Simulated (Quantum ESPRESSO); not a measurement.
# Collinear magnetic orders of GdSF with Quantum ESPRESSO, part 2 of 2

A self-consistent run ends on one state, which hangs on the start. Several orders of GdSF are started in Quantum ESPRESSO and their energies compared.

Quantum ESPRESSO 7.5; PBE with U = 3.6 eV on Gd f (atomic projectors); plane waves with SSSP 1.3 efficiency PBE potentials, no spin-orbit coupling.

So far, absolute magnetization (μB): step 2 (run 1, typed as ferro ++) 14.2.

## Step 3: Run 2 (antiferro +−)

pw.in reads:

```
&CONTROL
  calculation = 'scf'
  prefix = 'pwscf'
  outdir = './tmp'
  pseudo_dir = './pseudo'
  disk_io = 'nowf'
/
&SYSTEM
  ibrav = 0
  celldm(1) = 8
  nat = 6
  ntyp = 4
  ecutwfc = 50
  ecutrho = 400
  nbnd = 42
  occupations = 'smearing'
  smearing = 'fd'
  degauss = 0.00734986
  nspin = 2
  starting_magnetization(1) = 0.3889
  starting_magnetization(2) = -0.3889
  starting_magnetization(3) = 0
  starting_magnetization(4) = 0
/
&ELECTRONS
  conv_thr = 1.2d-08
  electron_maxstep = 150
  mixing_beta = 0.3
/
ATOMIC_SPECIES
Gd1   157.2500 Gd.paw.z_18.atompaw.wentzcovitch.v1.2.upf
Gd2   157.2500 Gd.paw.z_18.atompaw.wentzcovitch.v1.2.upf
S      32.0600 s_pbe_v1.4.uspp.F.UPF
F      18.9984 f_pbe_v1.4.uspp.F.UPF
CELL_PARAMETERS alat
   0.9046355174349    0.0000000000000    0.0000000000000
   0.0000000000000    0.9046355174349    0.0000000000000
   0.0000000000000    0.0000000000000    1.6187630199310
ATOMIC_POSITIONS crystal
Gd1     0.5000000000    0.0000000000    0.2295000000
Gd2     0.0000000000    0.5000000000    0.7705000000
S       0.5000000000    0.0000000000    0.6450000000
S       0.0000000000    0.5000000000    0.3550000000
F       0.0000000000    0.0000000000    0.0000000000
F       0.5000000000    0.5000000000    0.0000000000
K_POINTS automatic
6 6 6 0 0 0
HUBBARD {atomic}
U Gd1-4f 3.6000
U Gd2-4f 3.6000
```

The run is started by

```bash
$ OMP_NUM_THREADS=1 mpirun -n 2 pw.x -nk 2 -in pw.in > pw.out
```

Log:

```text
[banner, memory and clock lines left out]
Program PWSCF v.7.5 starts

     file Gd.paw.z_18.atompaw.wentzcovitch.v1.2.upf: wavefunction(s)  6S 0P 5D 0D 4F 0F renormalized
     file Gd.paw.z_18.atompaw.wentzcovitch.v1.2.upf: wavefunction(s)  6S 0P 5D 0D 4F 0F renormalized
     Message from routine setup:
     using ibrav=0 with symmetry is DISCOURAGED, use correct ibrav instead

     bravais-lattice index     =            0
     lattice parameter (alat)  =       8.0000  a.u.
     unit-cell volume          =     678.2667 (a.u.)^3
     number of atoms/cell      =            6
     number of atomic types    =            4
     number of electrons       =        62.00
     number of Kohn-Sham states=           42
     kinetic-energy cutoff     =      50.0000  Ry
     charge density cutoff     =     400.0000  Ry
     scf convergence threshold =      1.2E-08
     mixing beta               =       0.3000
     number of iterations used =            8  plain     mixing
     Exchange-correlation=  SLA  PW   PBX  PBC
                           (   1   4   3   4   0   0   0)
     Hubbard projectors: atomic
     Hubbard parameters of DFT+U (Dudarev formulation) in eV:
     U(Gd1-4f) =  3.6000
     U(Gd2-4f) =  3.6000

     Internal variables: lda_plus_u =T, lda_plus_u_kind = 0

     Internal variables: orbital_resolved =F, hub_pot_fix =F, apply_U = F

     celldm(1)=   8.000000  celldm(2)=   0.000000  celldm(3)=   0.000000
     celldm(4)=   0.000000  celldm(5)=   0.000000  celldm(6)=   0.000000

     crystal axes: (cart. coord. in units of alat)
               a(1) = (   0.904636   0.000000   0.000000 )
               a(2) = (   0.000000   0.904636   0.000000 )
               a(3) = (   0.000000   0.000000   1.618763 )

     reciprocal axes: (cart. coord. in units 2 pi/alat)
               b(1) = (  1.105418  0.000000  0.000000 )
               b(2) = (  0.000000  1.105418  0.000000 )
               b(3) = (  0.000000  0.000000  0.617756 )

     PseudoPot. # 1 for Gd read from file:
     Gd.paw.z_18.atompaw.wentzcovitch.v1.2.upf
     Pseudo is Projector augmented-wave + core cor, Zval = 18.0

     PseudoPot. # 2 for Gd read from file:
     Gd.paw.z_18.atompaw.wentzcovitch.v1.2.upf
     Pseudo is Projector augmented-wave + core cor, Zval = 18.0

     PseudoPot. # 3 for S  read from file:
     s_pbe_v1.4.uspp.F.UPF
     Pseudo is Ultrasoft + core correction, Zval =  6.0

     PseudoPot. # 4 for F  read from file:
     f_pbe_v1.4.uspp.F.UPF
     Pseudo is Ultrasoft, Zval =  7.0

     atomic species   valence    mass     pseudopotential
     Gd1              18.00   157.25000     Gd( 1.00)
     Gd2              18.00   157.25000     Gd( 1.00)
     S                 6.00    32.06000     S ( 1.00)
     F                 7.00    18.99840     F ( 1.00)

     Starting magnetic structure
     atomic species   magnetization
     Gd1             0.389
     Gd2            -0.389
     S               0.000
     F               0.000

      8 Sym. Ops. (no inversion) found ( 4 have fractional translation)

   Cartesian axes

     site n.     atom                  positions (alat units)
         1        Gd1    tau(   1) = (   0.4523178   0.0000000   0.3715061  )
         2        Gd2    tau(   2) = (   0.0000000   0.4523178   1.2472569  )
         3        S      tau(   3) = (   0.4523178   0.0000000   1.0441021  )
         4        S      tau(   4) = (   0.0000000   0.4523178   0.5746609  )
         5        F      tau(   5) = (   0.0000000   0.0000000   0.0000000  )
         6        F      tau(   6) = (   0.4523178   0.4523178   0.0000000  )

     number of k points=    40  Fermi-Dirac smearing, width (Ry)=  0.0073
                       cart. coord. in units 2pi/alat
        k(    1) = (   0.0000000   0.0000000   0.0000000), wk =   0.0046296
        k(    2) = (   0.0000000   0.0000000   0.1029593), wk =   0.0092593
        k(    3) = (   0.0000000   0.0000000   0.2059185), wk =   0.0092593
        k(    4) = (   0.0000000   0.0000000  -0.3088778), wk =   0.0046296
        k(    5) = (   0.0000000   0.1842363   0.0000000), wk =   0.0185185
        [... 35 further k-points ...]

     Dense  grid:    91559 G-vectors     FFT dimensions: (  48,  48,  90)

     Smooth grid:    32527 G-vectors     FFT dimensions: (  36,  36,  60)

     Generating pointlists ...
     new r_m :   0.2414 (alat units)  1.9316 (a.u.) for type    1
     new r_m :   0.2414 (alat units)  1.9316 (a.u.) for type    2
     new r_m :   0.2769 (alat units)  2.2148 (a.u.) for type    3
     new r_m :   0.2414 (alat units)  1.9316 (a.u.) for type    4

     Initial potential from superposition of free atoms

     starting charge      61.9896, renormalised to      62.0000

     STARTING HUBBARD OCCUPATIONS:

     =================== HUBBARD OCCUPATIONS ===================
     ------------------------ ATOM    1 ------------------------
     Tr[ns(  1)] (up, down, total) =   7.00000  0.00000  7.00000
     Atomic magnetic moment for atom   1 =   7.00000
     [... lines left out ...]
     ------------------------ ATOM    2 ------------------------
     Tr[ns(  2)] (up, down, total) =   0.00000  7.00000  7.00000
     Atomic magnetic moment for atom   2 =  -7.00000
     [... lines left out ...]
     Number of occupied Hubbard levels =   14.0000

     Atomic wfc used for Hubbard projectors are NOT orthogonalized

     Starting wfcs are   80 randomized atomic wfcs
     Checking if some PAW data can be deallocated...

     Self-consistent Calculation

     iteration #  1     ecut=    50.00 Ry     beta= 0.30
     Davidson diagonalization with overlap
     ethr =  1.00E-02,  avg # of iterations =  2.0

     =================== HUBBARD OCCUPATIONS ===================
     ------------------------ ATOM    1 ------------------------
     Tr[ns(  1)] (up, down, total) =   7.00950  0.05761  7.06711
     Atomic magnetic moment for atom   1 =   6.95188
     [... lines left out ...]
     ------------------------ ATOM    2 ------------------------
     Tr[ns(  2)] (up, down, total) =   0.05389  7.00919  7.06308
     Atomic magnetic moment for atom   2 =  -6.95531
     [... lines left out ...]
     Number of occupied Hubbard levels =   14.1302

     total energy              =   -1514.04355654 Ry
     estimated scf accuracy    <       0.97785898 Ry

     total magnetization       =     0.00 Bohr mag/cell
     absolute magnetization    =    14.48 Bohr mag/cell

     iteration #  2     ecut=    50.00 Ry     beta= 0.30
     Davidson diagonalization with overlap
     ethr =  1.58E-03,  avg # of iterations =  2.0

     total energy              =   -1514.29603875 Ry
     estimated scf accuracy    <       0.27740243 Ry

     total magnetization       =    -0.00 Bohr mag/cell
     absolute magnetization    =    14.50 Bohr mag/cell

     [... further iterations left out ...]

     iteration # 11     ecut=    50.00 Ry     beta= 0.30
     Davidson diagonalization with overlap
     ethr =  5.64E-10,  avg # of iterations =  4.0

     total energy              =   -1514.40216957 Ry
     estimated scf accuracy    <       0.00000027 Ry

     total magnetization       =     0.00 Bohr mag/cell
     absolute magnetization    =    14.21 Bohr mag/cell

     iteration # 12     ecut=    50.00 Ry     beta= 0.30
     Davidson diagonalization with overlap
     ethr =  4.38E-10,  avg # of iterations =  3.8

     Magnetic moment per site  (integrated on atomic sphere of radius R)
     atom   1 (R=0.241)  charge= 14.3176  magn=  6.9089
     atom   2 (R=0.241)  charge= 14.3176  magn= -6.9089
     atom   3 (R=0.277)  charge=  5.3005  magn=  0.0222
     atom   4 (R=0.277)  charge=  5.3005  magn= -0.0222
     atom   5 (R=0.241)  charge=  7.2431  magn= -0.0000
     atom   6 (R=0.241)  charge=  7.2431  magn= -0.0000

     End of self-consistent calculation

     =================== HUBBARD OCCUPATIONS ===================
     ------------------------ ATOM    1 ------------------------
     Tr[ns(  1)] (up, down, total) =   7.01039  0.07114  7.08153
     Atomic magnetic moment for atom   1 =   6.93925
     [... lines left out ...]
     ------------------------ ATOM    2 ------------------------
     Tr[ns(  2)] (up, down, total) =   0.07114  7.01039  7.08153
     Atomic magnetic moment for atom   2 =  -6.93925
     [... lines left out ...]
     Number of occupied Hubbard levels =   14.1631

     [... lines left out ...]
     the Fermi energy is    11.8464 ev

!    total energy              =   -1514.40216968 Ry
     estimated scf accuracy    <          5.2E-09 Ry
     smearing contrib. (-TS)   =      -0.00000865 Ry
     internal energy E=F+TS    =   -1514.40216104 Ry

     The total energy is F=E-TS. E is the sum of the following terms:
     one-electron contribution =    -248.70425263 Ry
     hartree contribution      =     168.06635950 Ry
     xc contribution           =     -83.23468351 Ry
     ewald contribution        =    -419.46029805 Ry
     Hubbard energy            =       0.01585436 Ry
     one-center paw contrib.   =    -931.08514071 Ry

     total magnetization       =     0.00 Bohr mag/cell
     absolute magnetization    =    14.21 Bohr mag/cell

     convergence has been achieved in  12 iterations
```

Elapsed: 3.2 min, on 2 MPI ranks of Intel Xeon at 2.60GHz (Ice Lake), shared host; peak memory 1.4 GiB.

Spin moment in the atom's sphere by atom:

| atom | spin moment in the atom's sphere (μB) |
| --- | --- |
| Gd1 | 6.91 |
| Gd2 | -6.91 |
| S3 | 0.02 |
| S4 | -0.02 |
| F5 | 0.00 |
| F6 | 0.00 |

This step gave:

```yaml
smearing_term_ts: 1.18e-4 eV
magnetization: 0 μB
absolute_magnetization: 14.21 μB
final_state: antiferromagnetic
```

## Step 4: Run 3 (no spin polarisation)

pw.in reads:

```
&CONTROL
  calculation = 'scf'
  prefix = 'pwscf'
  outdir = './tmp'
  pseudo_dir = './pseudo'
  disk_io = 'nowf'
/
&SYSTEM
  ibrav = 0
  celldm(1) = 8
  nat = 6
  ntyp = 3
  ecutwfc = 50
  ecutrho = 400
  nbnd = 42
  occupations = 'smearing'
  smearing = 'fd'
  degauss = 0.00734986
/
&ELECTRONS
  conv_thr = 1.2d-08
  electron_maxstep = 150
  mixing_beta = 0.3
/
ATOMIC_SPECIES
Gd    157.2500 Gd.paw.z_18.atompaw.wentzcovitch.v1.2.upf
S      32.0600 s_pbe_v1.4.uspp.F.UPF
F      18.9984 f_pbe_v1.4.uspp.F.UPF
CELL_PARAMETERS alat
   0.9046355174349    0.0000000000000    0.0000000000000
   0.0000000000000    0.9046355174349    0.0000000000000
   0.0000000000000    0.0000000000000    1.6187630199310
ATOMIC_POSITIONS crystal
Gd      0.5000000000    0.0000000000    0.2295000000
Gd      0.0000000000    0.5000000000    0.7705000000
S       0.5000000000    0.0000000000    0.6450000000
S       0.0000000000    0.5000000000    0.3550000000
F       0.0000000000    0.0000000000    0.0000000000
F       0.5000000000    0.5000000000    0.0000000000
K_POINTS automatic
6 6 6 0 0 0
HUBBARD {atomic}
U Gd-4f 3.6000
```

Log:

```text
     [... lines left out ...]
Program PWSCF v.7.5 starts
     [... lines left out ...]
     number of atoms/cell      =            6
     [... lines left out ...]
     number of electrons       =        62.00
     number of Kohn-Sham states=           42
     kinetic-energy cutoff     =      50.0000  Ry
     charge density cutoff     =     400.0000  Ry
     scf convergence threshold =      1.2E-08
     [... lines left out ...]
     16 Sym. Ops., with inversion, found ( 8 have fractional translation)
     [... lines left out ...]
     number of k points=    40  Fermi-Dirac smearing, width (Ry)=  0.0073
     [... lines left out ...]
     iteration # 27     ecut=    50.00 Ry     beta= 0.30
     [... lines left out ...]
     Tr[ns(  1)] =   7.41113
     [... lines left out ...]
     Tr[ns(  2)] =   7.41113
     [... lines left out ...]
     the Fermi energy is    10.9193 ev
!    total energy              =   -1512.70842087 Ry
     estimated scf accuracy    <          2.4E-09 Ry
     smearing contrib. (-TS)   =      -0.06756207 Ry
     [... lines left out ...]
     convergence has been achieved in  27 iterations
```

Wall time 2.9 min (2 MPI ranks); peak memory 1.1 GiB; 5.9 min of CPU time.

This step gave:

```
smearing term TS : 0.9192 eV
final state      : non-magnetic (no spin polarisation)
```

## Step 5: Ranking

An order is kept where moments of 0.15 μB or more survive with the typed signs; meshes match where a doubled cell samples the same k points as the first cell.

Orders:

| start | final state | typed order kept | energy over the lowest (meV a seeded atom) | largest site moment (μB) | net moment (μB a cell of the first run) | mesh matched | CPU time (s) |
| --- | --- | --- | --- | --- | --- | --- | --- |
| ferro ++ | ferromagnetic | yes | 0 | 6.91 | 14 | yes | 340.9 |
| antiferro +- | antiferromagnetic | yes | 1.122 | 6.909 | 0 | yes | 381.7 |
| no spin polarisation | non-magnetic | - | 11523 | 0 | 0 | yes | 352.6 |

## Step 6: Occupations of the corrected shells in the lowest state

Occupations of the Hubbard shells:

| block | type | shell | spin | electrons | occupation numbers |
| --- | --- | --- | --- | --- | --- |
| 1 | Gd | 4f | up | 7.01 | 1.001 1.001 1.001 1.001 1.002 1.002 1.002 |
| 1 | Gd | 4f | down | 0.0713 | 0.005 0.005 0.010 0.010 0.013 0.013 0.014 |
| 2 | Gd | 4f | up | 7.01 | 1.001 1.001 1.001 1.001 1.002 1.002 1.002 |
| 2 | Gd | 4f | down | 0.0713 | 0.005 0.005 0.010 0.010 0.013 0.013 0.014 |

## Step 7: Outcome

| Property | Result |
| --- | --- |
| lowest state found | ferromagnetic (from ferro ++) |
| largest site moment | 6.91 μB |
| next state with moments | antiferromagnetic, 1.12 meV a seeded atom higher |
| state without moments (under the same U) | 11523 meV a seeded atom higher |

In words: The two lowest states lie so close that the mesh, the smearing, the functional or spin–orbit coupling could swap them. Under a U the spinless run pays the Hubbard penalty of a partly filled shell, so its energy overstates what forming the moments gains. This is the lowest of 3 collinear or spinless starts, no proof of the ground state. The 4f shell is half filled, so the spin-only picture is fair. Energies are free energies at an electronic temperature of 1160 K, which lowers moments and differences where the moments are itinerant.

[Logs and program files are shortened in this print: banners, set-up blocks, solver, clock and traceback lines can be left out without a mark of their own.]

[Logs are printed without paths, hosts, clocks, repeated set-up lines and the standing remarks that a program may print on its own settings, such as how far it seeks lower states.]

[Hosts, paths, dates, database ids (printed as entryN), source tags and the programs' standing remarks are cut or masked in the printed files.]

[Where a cell is said to come from a database of computed structures, the database is the Materials Project.]
